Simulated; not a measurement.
# The substitutional impurity Sb_C in C (Fd-3m) at charge −1, part 2 of 2

One charge state (−1) of a substitutional impurity in C (Fd-3m), run in a cell of 128 host atoms with 1 C taken out and 1 Sb put in.

Plane-wave PAW DFT, PBEsol; relaxation and single points of a defect supercell at fixed charge in a uniform background.

So far: The structure; Geometry, PBEsol.

### Step 3. Single point

Level of this step: plane-wave PAW DFT, PBEsol; single point of a charged defect supercell on the structure relaxed with PBEsol; PAW set soft_1.

Defect states can disperse in a cell of this size, so the energy is taken again at a 2×2×2 shifted mesh, on the relaxed structure. This run also reports how far each state near the gap is spread.

The sampling is now a 2×2×2 shifted mesh.

The input, qm1.point/input.yaml:

```yaml
crystal:
  checkpoint: "../qm1.relax.run"
  host: checkpoint
total_charge: -1
basis:
  ecutwfc: 420
  xc_grid: 2
hamiltonian:
  xc: pbesol
  pseudopotentials: { kind: paw, paw: { folder: soft_1 }, xc_functional: pbe }
kpoints:
  mp_grid: { grid: [2, 2, 2], shift: [0.5, 0.5, 0.5] }
scf:
  occupations: { method: fermi_dirac, width: 0.01 }
  max_iter: 60
output:
  forces: true
  eigenvalues: true
  charged_corrections:
    epsilon: 5.87
    static_epsilon: 5.87
    defect_position: [0.5, 0.5, 0.5]
  eigenstates: { localisation: true }
  populations: true
  band_densities: [{ bands: [v1, v1] }, { bands: [c1, c1] }]
  write_density: true
  write_potential: true
  volumetric_format: npy
  elf: true
checkpoint:
  read: "../qm1.relax.run"
  write: "../qm1.point.run"
  compress: false
  write_wavefunctions: false
  write_every: 100000
```

The run is started by

```
$ dft run input.yaml --threads 4 --pin off --max-ram 7536MiB --backend cpu --events-out ev --progress --plain --runs-dir out
```

Numbers of over 12 decimals in the logs are rounded to 6 here.

Output:

```text
[...]
Warning: the atoms were moved onto the symmetric positions of the space group found under crystal.symmetry.tolerance 1.0e-5 (fractional; [...]
Warning: at least one further symmetry operation maps every atom of the structure, as the run holds it, onto an atom to within 2.49e-5 (fractional), and is not used: no operation is sought that the atoms, as the run holds them, miss by more than 2.00e-5, [...]
Warning: checkpoint.read: the run can stay near the saved state's solution: 29 site(s) moved relative to the saved geometry (max |Δs| = 1.973e-6 fractional); [...]
crystal.checkpoint: the structure is that of <dir>, a `relax` run, at its step 14: its result, under pbesol at a charge of -1 e; 128 atoms read, 0 with a starting moment; crystal.structure_sha256 for this input is
[...]
Crystal: 128 atoms, lattice volume = 718.100 Å³
Basis set: ecut = 420 eV, 14163 PW (Γ), exchange–correlation on 144×144×144 points (8 copies of the dense FFT grid, shifted against one another)
Bands: 390, of which v1, the nominal top of the filled ones, is band 262 counted from 1 (261 counted from 0)
Symmetry: 2 space group operations
[...]
k-points: 3 of 8 (time reversal used)
[...]
iter 1 solved again at ethr=4.45e-5 eV; its pass at ethr=3.10e-3 eV (dr2=2.33e-1 eV) is discarded
[...]
SCF iter   7: F=-37700.195842 eV  HF=-37700.195842 eV  |F-HF|=1.90e-9  |Δ(HF+E_count)|=   1.55e-8  Δρ=1.37e-6  dr2=1.12e-8  ethr=1.91e-11  ⟨swp⟩=10.7  Hψ=6626  notcnv=0
SCF 1 converged in 7 iterations: F = -37700.195842 eV  dr2 = 1.12e-8
[...]
SCF converged after 7 iterations
Free energy (F): -37700.195842 eV
[...]
Internal energy: -37700.195834 eV  (E = F + TS)
E sigma→0 (E₀):  -37700.195838 eV
Entropy (-TS):   -0.000008 eV (-0.000 meV/atom)
Fermi energy:    18.118474 eV
[...]
--- Forces (eV/Å), atoms counted from 1 ---
  atom   1  C      0.08872865     0.08872865     0.08792104
  atom   2  C     -0.06491238    -0.06491238    -0.06542811
  [... 50 atoms left out ...]
  atom  53  C      0.35563981    -0.29285024    -0.29494438
  atom  54  C     -0.69490377     0.25937448     0.25613739
  [... 22 atoms left out ...]
  atom  77  C     -0.29285024     0.35563981    -0.29494438
  atom  78  C      0.25937448    -0.69490377     0.25613739
  [... 5 atoms left out ...]
  atom  84  C      0.26020321     0.26020321    -0.70206801
  atom  85  Sb     0.48531077     0.48531077     0.48857194
  atom  86  C     -0.09280448    -0.09280448    -0.09468011
  atom  87  C      0.02346001     0.02346001     0.04383463
  [... 5 atoms left out ...]
  atom  93  C      0.02367453     0.04198711     0.02220467
  [... 23 atoms left out ...]
  atom 117  C      0.04198711     0.02367453     0.02220467
  [... 11 atoms left out ...]
  max |Σ_I F_I| component: 3.62e-5 eV/Å
--- Charged-cell corrections in eV (Makov–Payne, q = -1.000 e, ε = 5.870) ---
[...]
E_corr1          = +0.395605  (monopole, q²α_M/2εL)
[...]
--- Band table (eV) ---
[...]
[... further k-points left out ...]
--- Löwdin populations: 128 sites ---
  site symbol       q [e]
     0      C      3.9927
     1      C      3.9952
  [... 50 atoms left out ...]
    52      C      4.0184
    53      C      4.2730
  [... 22 atoms left out ...]
    76      C      4.0184
    77      C      4.2730
  [... 5 atoms left out ...]
    83      C      4.2729
    84     Sb     13.3623
    85      C      4.2868
    86      C      4.0019
  [... 5 atoms left out ...]
    92      C      4.0019
  [... 23 atoms left out ...]
   116      C      4.0019
  [... 11 atoms left out ...]
  spilling = 0.003568 (of n_electrons = 524.000000)
--- Band densities, each state counted as filled ---
  window                                       electrons  max residual (eV)  cut levels
  bands: [v1, v1]                               2.000000             2.5e-9           0
  bands: [c1, c1]                               2.000000             1.5e-4           1
```

The job ended after 2.7 min (4 threads of AMD EPYC 7571, shared host; peak memory 4.1 GiB; 11 min of CPU time).

Under PBEsol at a 2×2×2 shifted mesh the largest force component on this structure is 0.70 eV/Å, so it isn't at rest in these settings.

From eigenstates.tsv, first k-point; energies on the run's zero. The participation number counts the atoms that a state is spread over, of 128; bands count from 0.

```tsv
spin	band	energy (eV)	occupation	participation	largest share on	share
both	256	13.068	2.00	50.8	C54	0.07
both	257	13.068	2.00	50.9	C84	0.09
both	258	13.452	2.00	47.5	C86	0.09
both	259	13.875	2.00	70.1	C54	0.05
both	260	13.876	2.00	70.0	C84	0.06
both	261	17.923	2.00	38.4	Sb85	0.10
both	262	18.318	0.00	103.1	C83	0.02
both	263	18.318	0.00	103.1	C46	0.02
both	264	18.413	0.00	116.7	C88	0.01
both	265	18.413	0.00	116.8	C87	0.01
both	266	18.438	0.00	119.8	C43	0.01
```

Under PBEsol at the first k-point of a 2×2×2 shifted mesh, the highest filled state is spread over 38 of 128 atoms, and the lowest empty one, 0.39 eV above it, is spread over 103 of 128 atoms.

Löwdin populations of the atoms near the centre, and their excess over far atoms of the same element, which can also hold differences between inequivalent host sites (the log counts sites from 0):

```tsv
atom	distance from the centre (Å)	electrons	excess
Sb85	0.13	13.362	-
C86	1.79	4.287	0.291
C54	1.92	4.273	0.278
C78	1.93	4.273	0.278
C84	1.94	4.273	0.278
C87	2.56	4.002	0.007
C93	2.56	4.002	0.006
C117	2.56	4.002	0.006
```

Smooth density of the highest filled band in the ac plane at fractional y = 0.500, through the centre, with atoms of C and Sb within 0.45 Å of it.

Ten steps, logarithmic in the rise over the least value, from '_' (0.000 Å⁻³) to '@' (0.069 Å⁻³), each cell a mean:
```
++==::..__..----::..____..------....::--======--....--++
----::::....::::::..____..::--::....::--------==--::::--
__::------::::::::..........::::......::::..--====--::..
__::==========::::::::::----::----::__..::::==++++==--::
--::======++++==::--::..--==--::----....------====--====
==::::----++++==::::--::::--==--::::..::------::::::--==
==::::::::--++====------::::::----::....::----::..::--++
::..----::----==++========--::..::::..............::----
__::====------++****========--::::::::::..::::..__..::::
__--++**==--==++##**========------::::::::::----::......
--==++++--==**++++==--==**++--::----::::----::----::::::
======--::++**++::--**##******==::--::..::====::::::----
--==--::::++##**::++##@@%%******======--::--====::..::--
..........--++++--==##@@@@@@##**++======::::----::......
____....__..--==----**%%@@%%##==--======--::::::..______
__::----..__..::::--==++****++--++++++==--::----::..____
::..::--::::--==--::--::::::::==**##**==--::::::::::::::
----::::--====++==::::==++++==++**++++========--::::::--
==--::....--======::..==**##****++==----==++++==--..::--
::--::..__..------..__..--++++====--------==++++--::....
__............::--::..__....::==++==--::::--======::..__
__..::....::::::::--::__..--==++**++==--::::==++==--::..
::__......------::::::__::==========::::::::::----::----
==::..____--==--::______::--====..____::--==--..__..==++
```
Columns run along a (10.1 Å), rows up along c (10.1 Å). Atoms in or near the plane, at fractional coordinates: C at (0.00, 0.00), C at (0.00, 0.25), C at (0.00, 0.50), C at (0.00, 0.75), C at (0.25, 0.00), C at (0.25, 0.25), C at (0.24, 0.50), C at (0.24, 0.76), C at (0.50, 0.00), C at (0.50, 0.24), Sb at (0.50, 0.49), C at (0.50, 0.75), C at (0.75, 0.00), C at (0.76, 0.24) and more.

Smooth density of the lowest empty band in the ac plane at fractional y = 0.500, through the centre, with atoms of C and Sb within 0.45 Å of it.

Values in units of 1e-3 Å⁻³, 13 rows by 16 columns, each cell a mean:
```
4.0 2.8 2.4 5.1 5.3 3.4 2.5 3.9 3.7 3.3 2.7 4.9 5.2 3.7 2.6 3.4
3.2 1.7 0.9 1.8 2.9 3.8 2.4 1.4 0.9 4.0 3.2 2.1 1.4 1.8 2.2 2.8
3.7 2.1 1.7 3.2 3.3 4.0 2.4 2.6 1.7 2.7 2.5 4.5 2.4 1.4 1.7 5.0
6.2 3.2 2.6 6.1 7.1 2.9 1.7 5.5 6.5 3.2 2.1 6.8 6.0 2.7 2.0 5.8
3.3 2.6 2.9 4.0 3.9 1.8 1.8 2.1 1.7 3.1 3.1 2.3 2.3 3.5 3.0 2.8
2.9 2.9 2.8 5.0 4.1 1.8 2.3 2.6 2.0 2.3 2.5 4.2 2.5 3.0 2.9 3.5
4.2 1.7 1.3 5.0 7.1 2.3 1.6 1.5 1.2 2.3 1.7 6.6 4.3 1.0 1.2 4.6
2.9 2.9 2.4 2.7 2.8 3.0 1.4 1.7 2.3 2.6 2.0 2.2 2.6 2.0 2.1 2.8
3.1 5.4 3.1 3.6 3.2 6.1 3.3 2.7 1.6 2.1 1.7 3.0 2.7 5.2 2.7 3.6
4.2 2.5 2.1 4.6 5.0 3.2 2.5 5.3 6.9 3.9 3.9 7.0 5.1 2.8 2.6 6.2
3.6 2.5 2.9 3.6 2.9 3.3 2.6 2.9 3.5 4.1 3.5 4.2 3.8 1.3 1.7 4.0
3.0 4.1 2.6 2.7 2.5 5.0 3.3 1.9 1.0 3.3 2.5 2.7 1.8 1.8 1.1 2.5
3.6 3.4 2.5 4.4 3.4 3.5 2.9 3.9 3.0 3.2 3.0 5.8 4.3 3.4 2.7 4.2
```
Columns run along a (10.1 Å), rows up along c (10.1 Å). Atoms in or near the plane, at fractional coordinates: C at (0.00, 0.00), C at (0.00, 0.25), C at (0.00, 0.50), C at (0.00, 0.75), C at (0.25, 0.00), C at (0.25, 0.25), C at (0.24, 0.50), C at (0.24, 0.76), C at (0.50, 0.00), C at (0.50, 0.24), Sb at (0.50, 0.49), C at (0.50, 0.75), C at (0.75, 0.00), C at (0.76, 0.24) and more.

Electrostatic potential energy in the ac plane at fractional y = 0.500, through the centre, with atoms of C and Sb within 0.45 Å of it. With pseudopotentials it is smooth inside the atoms' cores, unlike the true potential.

Ten even steps from '_' (-45 eV) to '@' (14 eV), each cell a mean:
```
__::##@@@@%%==__::##@@@@%%==__::##@@@@%%==__::##@@@@%%==
****%%@@@@@@%%****%%@@@@@@%%****%%@@@@@@%%**++%%@@@@@@@@
%%####@@@@@@@@%%####@@@@@@@@%%####@@@@@@@@%%####@@@@@@@@
%%**==##%%%%%%%%**++**@@%%%%%%**==**%%%%%%%%**==**%%%%%%
++##****##==::++##****%%++--==******%%**--++##++**##++--
__==%%%%%%==____==%%%%%%++____--##%%%%++____==%%%%%%++__
__::##@@@@%%--..--%%@@@@%%==..::##@@@@%%==__::##@@@@%%--
****%%@@@@@@%%####%%@@@@@@@@##**%%@@@@@@%%****%%@@@@@@%%
%%##%%@@@@@@@@%%##%%@@@@@@@@@@%%##%%@@@@@@@@####@@@@@@@@
%%**++##@@%%%%%%##%%%%**++**##%%****%%%%%%%%**==**%%%%%%
++******%%==--++##%%%%==----==**####%%**--==##++**##++--
__==%%%%%%==____++%%%%++--------**%%@@**..__--##%%%%++__
__::##@@@@%%--..--%%@@##==------==%%@@%%==....**@@@@%%==
****%%@@@@@@%%****%%@@@@##==----==##@@@@@@##**%%@@@@@@%%
%%####@@@@@@@@%%####@@@@@@%%******%%@@@@@@@@####@@@@@@@@
%%**==**@@@@%%%%**==**@@@@@@@@%%%%%%@@@@@@@@**==**@@@@%%
++##****%%++--++##****%%**==**%%####%%##++**##****##**--
__==%%%%%%++____==%%%%%%++____==####%%**..__--%%%%%%++__
__::##@@@@%%==__::##@@@@%%--__..##@@@@%%==__..**@@@@%%==
****%%@@@@@@%%****%%@@@@@@%%++++##@@@@@@%%++==##@@@@@@%%
%%####@@@@@@@@%%####@@@@@@@@@@##%%@@@@@@@@@@####@@@@@@@@
%%**==**%%%%%%%%**==**@@@@%%%%**++##@@@@%%%%**++**%%@@%%
++##****%%++--++##****%%**--++##++**%%**==++##++++##**--
__==%%%%%%++____==%%%%%%++____--%%%%%%++____==%%%%%%++__
```
Columns run along a (10.1 Å; values clipped at the 3rd and 97th percentile), rows up along c (10.1 Å). Atoms in or near the plane, at fractional coordinates: C at (0.00, 0.00), C at (0.00, 0.25), C at (0.00, 0.50), C at (0.00, 0.75), C at (0.25, 0.00), C at (0.25, 0.25), C at (0.24, 0.50), C at (0.24, 0.76), C at (0.50, 0.00), C at (0.50, 0.24), Sb at (0.50, 0.49), C at (0.50, 0.75), C at (0.75, 0.00), C at (0.76, 0.24) and more.

From the caveats of place-levels on the PBEsol run of this state at a 2×2×2 shifted mesh, each cut to its opening words:

- charge −1: it parts from the run at its places by a charge that spreads by about 2.4 Å along one vector (1.4 Å or more is wide), by its potential at epsilon 5.87, taken [...]
- charge −1: a band-filling correction moves a carrier to the host's band edge, which changes its energy by -0.247 eV

### Step 4. What came out

| Property | Result |
| --- | --- |
| charge | −1 |
| total moment | none, the run has no spin polarisation |
| energy gained in the first finished relaxation of this state as set up | 27.78 eV, from the randomly displaced start |
| largest displacement from the ideal sites | 0.39 Å |
| neighbours of Sb85 | C 1.89, C 1.89, C 1.89, C 1.92, C 2.48, C 2.48, C 2.48 Å |
| move of Sb85 off its site | 0.13 Å |
| highest filled state at the first k-point | spread over 38 of 128 atoms |
| lowest empty state at the first k-point | 0.39 eV above it, spread over 103 of 128 atoms |

What this shows: At charge −1 the cell relaxes by 27.78 eV from its start (a figure that depends in part on that start) in its first finished relaxation; after the last one (PBEsol) atoms stand up to 0.39 Å from the ideal sites; at the first k-point the highest filled state is spread over 38 of 128 atoms and the lowest empty one lies 0.39 eV above it. place-levels (PBEsol) holds charge −1 at 0 μB (lowest) and 2 μB (0.01 eV over the lowest), and puts (0/−1) at 4.24 eV (with band filling) above the valence top, with a gap of 4.02 eV. The energy fell by 27.784 eV from the randomly displaced start; against the sites as typed, C84 ends farthest off, by 0.39 Å, once the mean shift is taken out. Against a neutral run at the same places, place-levels reads the difference in charge as wide (2.44 Å where it is widest against the cell, wide from 1.42 Å); the carrier so read can be that of either run. Under PBEsol at a 2×2×2 shifted mesh, the place-levels run that reads this state adds a band-filling term of -0.25 eV, which it does where it finds carriers beyond a band edge of the host. What this leaves open: PBEsol makes the gap too small and tends to spread out bound carriers; spin–orbit coupling, which can matter with heavy atoms, is left out; force components of up to 0.70 eV/Å remain in a run at the final settings.

[Logs are printed without paths, hosts, clocks, repeated set-up lines and the standing remarks that a program may print on its own settings, such as how far it seeks lower states.]

[Hosts, paths, dates, database ids (printed as entryN), source tags and the programs' standing remarks are cut or masked in the printed files.]

[A defect's name tells the site on which it was built; relaxed atoms can leave that site.]

[For some hosts the program warned that the k-mesh of the response run may be too coarse for force constants and the static dielectric constant; such warnings are not shown here.]
